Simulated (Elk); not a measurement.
# BeS: what the settings do to the optical spectrum

Settings are changed, step by step, from a base run on BeS. The cell comes from an older database entry, whose edges can differ from later determinations, mostly by under a per cent.

Calculated with Elk 11.2.3 (patched build); DFT, LDA, all-electron APW+lo, Dirac cores, scalar-relativistic bands, independent-particle optical response without local fields.

The database entry behind the starting cell differs from later determinations by our own check (0.1 to 0.3 % short, probably kX units), so it need not match the best structure at ambient conditions.

**1. The starting structure**

It takes space group F-43m (No. 216, cubic). The conventional cell has a = 4.850 Å, b = 4.850 Å, c = 4.850 Å, α = 90.00°, β = 90.00°, γ = 90.00°. S has 4 Be at 2.10 Å nearest. Nearest to Be lie 4 S at 2.10 Å. Farther neighbours and most contacts between anions are not listed.

**2. Ground state**

First the ground state: is it a metal or has it a gap?

This step: DFT, LDA, all-electron APW+lo, Dirac cores, scalar-relativistic bands, ground state (Elk 11.2.3 (patched build)).

The input, elk.in:

```
tasks
  0
  120

xctype
  3

nempty
  12

lorbcnd
  .true.

rgkmax
  7.0

swidth
  0.0018375

maxscl
  100

epsengy
  1e-05

sppath
  './'

avec
  0.000000000000 4.582585852217 4.582585852217
  4.582585852217 0.000000000000 4.582585852217
  4.582585852217 4.582585852217 0.000000000000

atoms
  2
  'S.in'
  1
  0.750000000000 0.750000000000 0.750000000000   0.000 0.000 0.000
  'Be.in'
  1
  0.000000000000 0.000000000000 0.000000000000   0.000 0.000 0.000

ngridk
  11 11 11
```

The run is started by

```
OMP_NUM_THREADS=4 elk
```

Numbers of over 12 decimals in the logs are rounded to 6 here.

The log of the run:

```text
┌─────────────────────────┐
│ Elk code version 11.2.3 │
└─────────────────────────┘

All units are atomic (Hartree, Bohr, etc.)

┌─────────────────────────────────────────────────┐
│ Ground-state run starting from atomic densities │
└─────────────────────────────────────────────────┘

Lattice vectors :
   0.000000000       4.582585852       4.582585852
   4.582585852       0.000000000       4.582585852
   4.582585852       4.582585852       0.000000000

Reciprocal lattice vectors :
 -0.6855502013      0.6855502013      0.6855502013
[...]
interstitial                :    2.668794265
 muffin-tins (core leakage)
  species : 1 (S)
   atom 1                    :    14.54388852     (  0.9049120279E-04)
  species : 2 (Be)
   atom 1                    :    2.787317216     (  0.1507996826E-02)
 total in muffin-tins        :    17.33120574
 total calculated charge     :    19.99838448
 total charge                :    20.00000000
 error                       :   0.1615516419E-02

┌──────────────────────────────┐
│ Self-consistent loop stopped │
└──────────────────────────────┘

Warning : core states of species 2 leak from the muffin-tin :   0.1507996826E-02

Wrote STATE.OUT
[key lines of the parts left out:]
total energy                :     -412.69128198947
```

Run time: 13 s. Hardware: 4 threads of Arm Neoverse V1, shared host; peak memory 0.07 GiB.

Read-outs, printed or worked out from the files:

```
total energy           : -412.7 Ha
Fermi energy           : 4.957 eV
DOS at the Fermi level : 2.00e-9 states/eV/cell
gap on the k-mesh      : 2.970 eV
direct gap on the mesh : 5.558 eV
```

There is a gap, 2.97 eV on this mesh (points off the mesh can give less), so no carriers' term is needed.

**3. Independent particles**

The spectrum is a sum over vertical transitions between filled and empty bands at the fixed density, so many empty bands are needed.

This step: DFT, LDA, all-electron APW+lo, Dirac cores, scalar-relativistic bands, independent-particle optical response without local fields (Elk 11.2.3 (patched build)).

Edit elk.in of step 2 so:

```diff
@@ -1,4 +1,6 @@
 tasks
-  0
-  120
+  121
+
+optcomp
+  1 1
 
@@ -17,9 +19,7 @@
 swidth
-  0.0018375
+  0.0055124
 
-maxscl
-  100
-
-epsengy
-  1e-05
+wplot
+  400 100 0
+  0.0 0.58799
```

The run is started by

```
OMP_NUM_THREADS=4 elk
```

The log of the run:

```text
┌─────────────────────────────────┐
│ Elk code version 11.2.3 started │
└─────────────────────────────────┘

┌────────────────────┐
│ Current task : 121 │
└────────────────────┘
Info(checkmt): changed muffin-tin radius of species 1 (S) from   2.2000 to   2.1552
Info(checkmt): changed muffin-tin radius of species 2 (Be) from   1.8000 to   1.7634

Info(findsymcrys): atomic basis shift (lattice) :
  0.2500000000      0.2500000000      0.2500000000
See GEOMETRY.OUT for new atomic positions

Info(dielectric):
 dielectric tensor written to EPSILON_ij.OUT
 optical conductivity written to SIGMA_ij.OUT
 for components
  i = 1, j = 1

┌──────────────────┐
│ Elk code stopped │
└──────────────────┘
```

It took 0.99 s on 4 threads; peak memory 0.04 GiB; 3.8 s of CPU time.

Read-outs, printed or worked out from the files:

```
electronic dielectric constant ε∞, mean over x, y and z (by symmetry where fewer were run) : 5.732
main peak of Im epsilon, first axis                                                        : 6.768 eV
```

Values under the direct gap are tails of Lorentzian lines. The Im ε, E ∥ x by photon energy; read off at these points:

| photon energy (eV) | Im ε, E ∥ x |
| --- | --- |
| 0.00 | 0 |
| 0.50 | 0.0135 |
| 1.00 | 0.0279 |
| 1.50 | 0.0442 |
| 2.00 | 0.0639 |
| 2.50 | 0.0892 |
| 3.00 | 0.124 |
| 3.50 | 0.175 |
| 4.00 | 0.259 |
| 4.50 | 0.419 |
| 5.00 | 0.830 |
| 5.50 | 3.60 |
| 6.00 | 10.1 |
| 6.50 | 16.7 |
| 6.76 | 19.5 |
| 7.00 | 14.8 |
| 7.50 | 15.2 |
| 8.00 | 10.3 |
| 8.50 | 6.37 |
| 9.00 | 4.88 |
| 9.50 | 4.63 |
| 10.00 | 5.07 |
| 10.50 | 2.26 |
| 11.00 | 1.44 |
| 11.50 | 1.93 |
| 12.00 | 1.97 |
| 12.50 | 1.79 |
| 13.00 | 1.25 |
| 13.50 | 1.18 |
| 14.00 | 1.03 |
| 14.50 | 0.678 |
| 15.00 | 0.713 |
| 15.50 | 0.773 |

The Im ε, E ∥ x has its highest peak at 6.76 eV. 

**4. RPA with local fields**

Local fields let the induced charge screen the field inside the cell, which as a rule lowers ε, most along directions where the density is uneven.

This step: DFT, LDA, all-electron APW+lo, Dirac cores, scalar-relativistic bands, RPA, optical limit (Elk 11.2.3 (patched build)).

Edit elk.in of step 3 so:

```diff
@@ -1,3 +1,9 @@
 tasks
-  121
+  320
+
+fxctype
+  1
+
+gmaxrf
+  2.0
```

The run is started by

```
OMP_NUM_THREADS=4 elk
```

The log of the run:

```text
┌─────────────────────────────────┐
│ Elk code version 11.2.3 started │
└─────────────────────────────────┘

┌────────────────────┐
│ Current task : 320 │
└────────────────────┘
Info(checkmt): changed muffin-tin radius of species 1 (S) from   2.2000 to   2.1552
Info(checkmt): changed muffin-tin radius of species 2 (Be) from   1.8000 to   1.7634

Info(findsymcrys): atomic basis shift (lattice) :
  0.2500000000      0.2500000000      0.2500000000
See GEOMETRY.OUT for new atomic positions

Info(tddftlr):
 Dielectric tensor written to EPSILON_TDDFT_ij.OUT
 Inverse written to EPSINV_TDDFT_ij.OUT
 Macroscopic part written to EPSM_TDDFT_ij.OUT
 for components
  i = 1, j = 1

 Faraday angle parameters Δδ and Δβ written to FARADAY.OUT
 MOKE Kerr angle written to KERR_TDDFT.OUT
 Magnetic linear dichroism (MLD) spectrum written to MLD.OUT

 Note that the q-vector is zero and therefore the head of the
 tensor is a 3 × 3 matrix and the wings are 3 × ngrf matrices

┌──────────────────┐
│ Elk code stopped │
└──────────────────┘
```

Run time: 39 s. Hardware: 4 threads; peak memory 0.06 GiB; 2.5 min of CPU time.

Read-outs, printed or worked out from the files:

* electronic dielectric constant ε∞, mean over x, y and z (by symmetry where fewer were run): 5.052
* main peak of Im epsilon, first axis: 6.809 eV

The runs together. Table of Im ε by photon energy; read off at these points:

| photon energy (eV) | base run | RPA with local fields |
| --- | --- | --- |
| 0.00 | 0 | - |
| 0.50 | 0.0135 | 0.0108 |
| 1.00 | 0.0279 | 0.0223 |
| 1.50 | 0.0442 | 0.0353 |
| 2.00 | 0.0639 | 0.0509 |
| 2.50 | 0.0892 | 0.0708 |
| 3.00 | 0.124 | 0.0978 |
| 3.50 | 0.175 | 0.138 |
| 4.00 | 0.259 | 0.202 |
| 4.50 | 0.419 | 0.323 |
| 5.00 | 0.830 | 0.631 |
| 5.50 | 3.60 | 2.72 |
| 6.00 | 10.1 | 7.33 |
| 6.50 | 16.7 | 12.0 |
| 6.76 | 19.5 | 15.1 |
| 6.80 | 19.4 | 15.3 |
| 7.00 | 14.8 | 12.2 |
| 7.50 | 15.2 | 11.5 |
| 8.00 | 10.3 | 9.08 |
| 8.50 | 6.37 | 6.52 |
| 9.00 | 4.88 | 4.38 |
| 9.50 | 4.63 | 4.21 |
| 10.00 | 5.07 | 5.34 |
| 10.50 | 2.26 | 3.06 |
| 11.00 | 1.44 | 1.56 |
| 11.50 | 1.93 | 2.03 |
| 12.00 | 1.97 | 2.00 |
| 12.50 | 1.79 | 1.91 |
| 13.00 | 1.25 | 1.63 |
| 13.50 | 1.18 | 1.32 |
| 14.00 | 1.03 | 1.45 |
| 14.50 | 0.678 | 0.913 |
| 15.00 | 0.713 | 0.844 |
| 15.50 | 0.773 | 0.963 |

ε∞ goes from 5.73 to 5.05 and the main peak goes from 6.77 to 6.81 eV, at 3.8 times the base run's time with the bands' step included (this step alone took 39 s, against 0.99 s).

**5. Bootstrap kernel**

A long-range kernel whose strength is iterated with ε.

This step: DFT, LDA, all-electron APW+lo, Dirac cores, scalar-relativistic bands, linear-response TDDFT with the bootstrap kernel, optical limit (Elk 11.2.3 (patched build)).

Edit elk.in of step 4 so:

```diff
@@ -4,3 +4,3 @@
 fxctype
-  1
+  210
```

The run is started by

```
OMP_NUM_THREADS=4 elk
```

The log of the run:

```text
┌─────────────────────────────────┐
│ Elk code version 11.2.3 started │
└─────────────────────────────────┘

┌────────────────────┐
│ Current task : 320 │
└────────────────────┘
Info(checkmt): changed muffin-tin radius of species 1 (S) from   2.2000 to   2.1552
Info(checkmt): changed muffin-tin radius of species 2 (Be) from   1.8000 to   1.7634

Info(findsymcrys): atomic basis shift (lattice) :
  0.2500000000      0.2500000000      0.2500000000
See GEOMETRY.OUT for new atomic positions
Info(tddftlr): done 10 bootstrap iterations
 head of matrix v⁻¹⸍² f_xc v⁻¹⸍² :   0.1478366513
  multiplied by -4π gives α :   -1.857770150

Info(tddftlr):
 Dielectric tensor written to EPSILON_TDDFT_ij.OUT
 Inverse written to EPSINV_TDDFT_ij.OUT
 Macroscopic part written to EPSM_TDDFT_ij.OUT
 for components
  i = 1, j = 1

 Faraday angle parameters Δδ and Δβ written to FARADAY.OUT
 MOKE Kerr angle written to KERR_TDDFT.OUT
 Magnetic linear dichroism (MLD) spectrum written to MLD.OUT

 Note that the q-vector is zero and therefore the head of the
 tensor is a 3 × 3 matrix and the wings are 3 × ngrf matrices

┌──────────────────┐
│ Elk code stopped │
└──────────────────┘
```

Wall time 40 s (4 threads); peak memory 0.06 GiB; 2.6 min of CPU time.

This step gave:

- electronic dielectric constant ε∞, mean over x, y and z (by symmetry where fewer were run): 5.667
- main peak of Im epsilon, first axis: 6.452 eV

The runs together. The Im ε by photon energy; read off at these points:

| photon energy (eV) | RPA with local fields | bootstrap kernel |
| --- | --- | --- |
| 0.50 | 0.0108 | 0.0144 |
| 1.00 | 0.0223 | 0.0299 |
| 1.50 | 0.0353 | 0.0476 |
| 2.00 | 0.0509 | 0.0694 |
| 2.50 | 0.0708 | 0.0981 |
| 3.00 | 0.0978 | 0.139 |
| 3.50 | 0.138 | 0.201 |
| 4.00 | 0.202 | 0.309 |
| 4.50 | 0.323 | 0.531 |
| 5.00 | 0.631 | 1.18 |
| 5.50 | 2.72 | 6.79 |
| 6.00 | 7.33 | 15.1 |
| 6.50 | 12.0 | 18.3 |
| 6.80 | 15.3 | 15.2 |
| 7.00 | 12.2 | 10.5 |
| 7.50 | 11.5 | 10.2 |
| 7.72 | 11.7 | 9.30 |
| 8.00 | 9.08 | 6.92 |
| 8.50 | 6.52 | 4.67 |
| 9.00 | 4.38 | 3.67 |
| 9.50 | 4.21 | 3.65 |
| 10.00 | 5.34 | 4.47 |
| 10.50 | 3.06 | 2.35 |
| 11.00 | 1.56 | 1.31 |
| 11.50 | 2.03 | 1.77 |
| 12.00 | 2.00 | 1.79 |
| 12.50 | 1.91 | 1.72 |
| 13.00 | 1.63 | 1.43 |
| 13.50 | 1.32 | 1.20 |
| 14.00 | 1.45 | 1.28 |
| 14.50 | 0.913 | 0.821 |
| 15.00 | 0.844 | 0.780 |
| 15.50 | 0.963 | 0.893 |

Against “RPA with local fields”: ε∞ goes from 5.05 to 5.67 and the main peak goes from 6.81 to 6.45 eV, at about the same cost with the bands' step included (this step alone took 40 s, against 39 s).

The Im ε (RPA with local fields) has its highest peak at 6.80 eV. 

**6. Ground state with PBE**

The potential changes, so the ground state is converged anew from the last density.

This step: DFT, PBE, all-electron APW+lo, Dirac cores, scalar-relativistic bands, ground state (Elk 11.2.3 (patched build)).

Edit elk.in of step 5 so:

```diff
@@ -1,15 +1,7 @@
 tasks
-  320
-
-fxctype
-  210
-
-gmaxrf
-  2.0
-
-optcomp
-  1 1
+  1
+  120
 
 xctype
-  3
+  20
 
@@ -25,7 +17,9 @@
 swidth
-  0.0055124
+  0.0018375
 
-wplot
-  400 100 0
-  0.0 0.58799
+maxscl
+  100
+
+epsengy
+  1e-05
```

The run is started by

```
OMP_NUM_THREADS=4 elk
```

The log of the run:

```text
:     -845.82977375896
 Hartree                     :      120.04741106276
 Madelung                    :     -495.86516947583
 xc potential                :     -36.284027162382
 exchange                    :     -27.754428555767
 correlation                 :    -0.760179
 electron entropic           :    -0.37623635482465E-11
 total energy                :     -413.65400600197

Density of states at Fermi energy :   0.5439408884E-07
 (states/Hartree/unit cell)

Estimated indirect band gap :   0.1092335284
 from k-point 1 to k-point 46
[...]
interstitial                :    2.654963844
 muffin-tins (core leakage)
  species : 1 (S)
   atom 1                    :    14.56465589     (  0.9646462952E-04)
  species : 2 (Be)
   atom 1                    :    2.780380270     (  0.1384973441E-02)
 total in muffin-tins        :    17.34503616
 total calculated charge     :    19.99849066
 total charge                :    20.00000000
 error                       :   0.1509341458E-02

┌──────────────────────────────┐
│ Self-consistent loop stopped │
└──────────────────────────────┘

Warning : core states of species 2 leak from the muffin-tin :   0.1384973441E-02

Wrote STATE.OUT
[key lines of the parts left out:]
total energy                :     -414.04527539494
```

It took 15 s on 4 threads; peak memory 0.07 GiB.

This step gave:

- total energy: -414.0 Ha
- Fermi energy: 5.134 eV
- gap on the k-mesh: 3.184 eV
- direct gap on the mesh: 5.695 eV

With PBE the gap on the mesh is 3.18 eV, against 2.97 eV in the first ground state.

**7. Functional PBE**

Another local or semilocal functional on the same cell shows how much of the result is the choice of functional.

This step: DFT, PBE, all-electron APW+lo, Dirac cores, scalar-relativistic bands, independent-particle optical response without local fields (Elk 11.2.3 (patched build)).

Edit elk.in of step 6 so:

```diff
@@ -1,4 +1,6 @@
 tasks
-  1
-  120
+  121
+
+optcomp
+  1 1
 
@@ -17,9 +19,7 @@
 swidth
-  0.0018375
+  0.0055124
 
-maxscl
-  100
-
-epsengy
-  1e-05
+wplot
+  400 100 0
+  0.0 0.58799
```

The run is started by

```
OMP_NUM_THREADS=4 elk
```

The log of the run:

```text
┌─────────────────────────────────┐
│ Elk code version 11.2.3 started │
└─────────────────────────────────┘

Info(readinput): the functional depends on the density's gradient
 muffin-tin radial points multiplied by    2.00000
 (not where nrmtscf is given)

┌────────────────────┐
│ Current task : 121 │
└────────────────────┘
Info(checkmt): changed muffin-tin radius of species 1 (S) from   2.2000 to   2.1552
Info(checkmt): changed muffin-tin radius of species 2 (Be) from   1.8000 to   1.7634

Info(findsymcrys): atomic basis shift (lattice) :
  0.2500000000      0.2500000000      0.2500000000
See GEOMETRY.OUT for new atomic positions

Info(dielectric):
 dielectric tensor written to EPSILON_ij.OUT
 optical conductivity written to SIGMA_ij.OUT
 for components
  i = 1, j = 1

┌──────────────────┐
│ Elk code stopped │
└──────────────────┘
```

The job ended after 1 s (4 threads; peak memory 0.04 GiB).

This step gave:

```
electronic dielectric constant ε∞, mean over x, y and z (by symmetry where fewer were run) : 5.540
main peak of Im epsilon, first axis                                                        : 6.913 eV
```

The runs together. Table of Im ε by photon energy; read off at these points:

| photon energy (eV) | base run | functional PBE |
| --- | --- | --- |
| 0.00 | 0 | 0 |
| 0.50 | 0.0135 | 0.0123 |
| 1.00 | 0.0279 | 0.0254 |
| 1.50 | 0.0442 | 0.0402 |
| 2.00 | 0.0639 | 0.0578 |
| 2.50 | 0.0892 | 0.0802 |
| 3.00 | 0.124 | 0.110 |
| 3.50 | 0.175 | 0.154 |
| 4.00 | 0.259 | 0.223 |
| 4.50 | 0.419 | 0.346 |
| 5.00 | 0.830 | 0.623 |
| 5.50 | 3.60 | 1.79 |
| 6.00 | 10.1 | 8.66 |
| 6.50 | 16.7 | 13.5 |
| 6.76 | 19.5 | 17.7 |
| 6.92 | 16.7 | 19.2 |
| 7.00 | 14.8 | 18.1 |
| 7.50 | 15.2 | 14.8 |
| 8.00 | 10.3 | 10.9 |
| 8.50 | 6.37 | 7.57 |
| 9.00 | 4.88 | 4.53 |
| 9.50 | 4.63 | 4.50 |
| 10.00 | 5.07 | 4.88 |
| 10.50 | 2.26 | 2.82 |
| 11.00 | 1.44 | 1.60 |
| 11.50 | 1.93 | 2.13 |
| 12.00 | 1.97 | 1.96 |
| 12.50 | 1.79 | 1.77 |
| 13.00 | 1.25 | 1.39 |
| 13.50 | 1.18 | 1.11 |
| 14.00 | 1.03 | 1.20 |
| 14.50 | 0.678 | 0.720 |
| 15.00 | 0.713 | 0.653 |
| 15.50 | 0.773 | 0.760 |

ε∞ goes from 5.73 to 5.54 and the main peak goes from 6.77 to 6.91 eV, at about the same cost with the bands' step included (this step alone took 1 s, against 0.99 s).

**8. Ground state with TB-mBJ**

This step: DFT, mBJ, all-electron APW+lo, Dirac cores, scalar-relativistic bands, ground state (Elk 11.2.3 (patched build)).

Edit elk.in of step 7 so:

```diff
@@ -1,9 +1,10 @@
 tasks
-  121
-
-optcomp
-  1 1
+  1
+  120
 
 xctype
-  20
+  100 208 12
+
+metagga
+  .true.
 
@@ -19,7 +20,9 @@
 swidth
-  0.0055124
+  0.0018375
 
-wplot
-  400 100 0
-  0.0 0.58799
+maxscl
+  100
+
+epsengy
+  1e-05
```

The run is started by

```
OMP_NUM_THREADS=4 elk
```

The log of the run:

```text
ential                :     -37.968616793691
 exchange                    :      0.000000
 correlation                 :      0.000000
 electron entropic           :    -0.37665756893449E-11
 total energy                :     -384.43715380304

Density of states at Fermi energy :   0.5439405415E-07
 (states/Hartree/unit cell)

Estimated indirect band gap :   0.1173337938
 from k-point 1 to k-point 46
Estimated direct band gap   :   0.2095672100
 at k-point 1

Charges :
 core                        :    12.00000000
[...]
muffin-tins (core leakage)
  species : 1 (S)
   atom 1                    :    14.66307775     (  0.8940281149E-04)
  species : 2 (Be)
   atom 1                    :    2.722568251     (  0.1061069062E-02)
 total in muffin-tins        :    17.38564600
 total calculated charge     :    19.99882430
 total charge                :    20.00000000
 error                       :   0.1175695829E-02

Tran-Blaha '09 constant c :    1.219968410

┌──────────────────────────────┐
│ Self-consistent loop stopped │
└──────────────────────────────┘

Warning : core states of species 2 leak from the muffin-tin :   0.1061069062E-02

Wrote STATE.OUT
[key lines of the parts left out:]
total energy                :     -385.31676422404
```

Elapsed: 32 s, on 4 threads; peak memory 0.11 GiB; 1.8 min of CPU time.

This step gave:

| Property | Result |
| --- | --- |
| Fermi energy | 4.839 eV |
| gap on the k-mesh | 4.232 eV |
| direct gap on the mesh | 6.622 eV |

With TB-mBJ the gap on the mesh is 4.23 eV, against 2.97 eV in the first ground state.

**9. Functional TB-mBJ**

TB-mBJ opens gaps towards measured values at semilocal cost, and tends to narrow the bands.

This step: DFT, mBJ, all-electron APW+lo, Dirac cores, scalar-relativistic bands, independent-particle optical response without local fields (Elk 11.2.3 (patched build)).

Edit elk.in of step 8 so:

```diff
@@ -1,4 +1,6 @@
 tasks
-  1
-  120
+  121
+
+optcomp
+  1 1
 
@@ -20,9 +22,7 @@
 swidth
-  0.0018375
+  0.0055124
 
-maxscl
-  100
-
-epsengy
-  1e-05
+wplot
+  400 100 0
+  0.0 0.58799
```

The run is started by

```
OMP_NUM_THREADS=4 elk
```

The log of the run:

```text
┌─────────────────────────────────┐
│ Elk code version 11.2.3 started │
└─────────────────────────────────┘

Info(readinput): parameters set by metagga option
 lmaxi : 2
 gmaxvr :    16.00000000
 nrmtscf :    3.000000000
 msmgmt : 4
 epspot :    1000000.000
 epsengy :   0.1000000000E-05
 rminall :   0.1000000000E-04

┌────────────────────┐
│ Current task : 121 │
└────────────────────┘
Info(checkmt): changed muffin-tin radius of species 1 (S) from   2.2000 to   2.1552
Info(checkmt): changed muffin-tin radius of species 2 (Be) from   1.8000 to   1.7634

Info(findsymcrys): atomic basis shift (lattice) :
  0.2500000000      0.2500000000      0.2500000000
See GEOMETRY.OUT for new atomic positions

Info(dielectric):
 dielectric tensor written to EPSILON_ij.OUT
 optical conductivity written to SIGMA_ij.OUT
 for components
  i = 1, j = 1

┌──────────────────┐
│ Elk code stopped │
└──────────────────┘
```

Wall time 1.1 s (4 threads); peak memory 0.04 GiB; 4.1 s of CPU time.

This step gave:

```
electronic dielectric constant ε∞, mean over x, y and z (by symmetry where fewer were run) : 4.671
main peak of Im epsilon, first axis                                                        : 7.732 eV
```

TB-mBJ gaps from this build of Elk lie 0.1 to 0.25 eV off published all-electron values in test cases.

The runs together. The Im ε by photon energy; read off at these points:

| photon energy (eV) | base run | functional TB-mBJ |
| --- | --- | --- |
| 0.00 | 0 | 0 |
| 0.50 | 0.0135 | 0.00777 |
| 1.00 | 0.0279 | 0.0159 |
| 1.50 | 0.0442 | 0.0249 |
| 2.00 | 0.0639 | 0.0351 |
| 2.50 | 0.0892 | 0.0474 |
| 3.00 | 0.124 | 0.0628 |
| 3.50 | 0.175 | 0.0832 |
| 4.00 | 0.259 | 0.111 |
| 4.50 | 0.419 | 0.153 |
| 5.00 | 0.830 | 0.221 |
| 5.50 | 3.60 | 0.348 |
| 6.00 | 10.1 | 0.650 |
| 6.50 | 16.7 | 2.17 |
| 6.76 | 19.5 | 5.51 |
| 7.00 | 14.8 | 8.86 |
| 7.50 | 15.2 | 14.3 |
| 7.72 | 13.9 | 16.6 |
| 8.00 | 10.3 | 12.7 |
| 8.50 | 6.37 | 13.7 |
| 9.00 | 4.88 | 8.50 |
| 9.50 | 4.63 | 5.38 |
| 10.00 | 5.07 | 4.63 |
| 10.50 | 2.26 | 5.33 |
| 11.00 | 1.44 | 3.64 |
| 11.50 | 1.93 | 2.02 |
| 12.00 | 1.97 | 2.12 |
| 12.50 | 1.79 | 1.92 |
| 13.00 | 1.25 | 2.18 |
| 13.50 | 1.18 | 1.60 |
| 14.00 | 1.03 | 1.32 |
| 14.50 | 0.678 | 1.21 |
| 15.00 | 0.713 | 0.842 |
| 15.50 | 0.773 | 0.783 |

ε∞ goes from 5.73 to 4.67 and the main peak goes from 6.77 to 7.73 eV, at 2.4 times the base run's time with the bands' step included (this step alone took 1.1 s, against 0.99 s).

(Part 1 of 2 ends here.)

[Machine, clock and banner lines and Python warnings are left out of the logs.]

[Logs are printed without paths, hosts, clocks, repeated set-up lines and the standing remarks that a program may print on its own settings, such as how far it seeks lower states.]

[Hosts, paths, dates, database ids (printed as entryN), source tags and the programs' standing remarks are cut or masked in the printed files.]
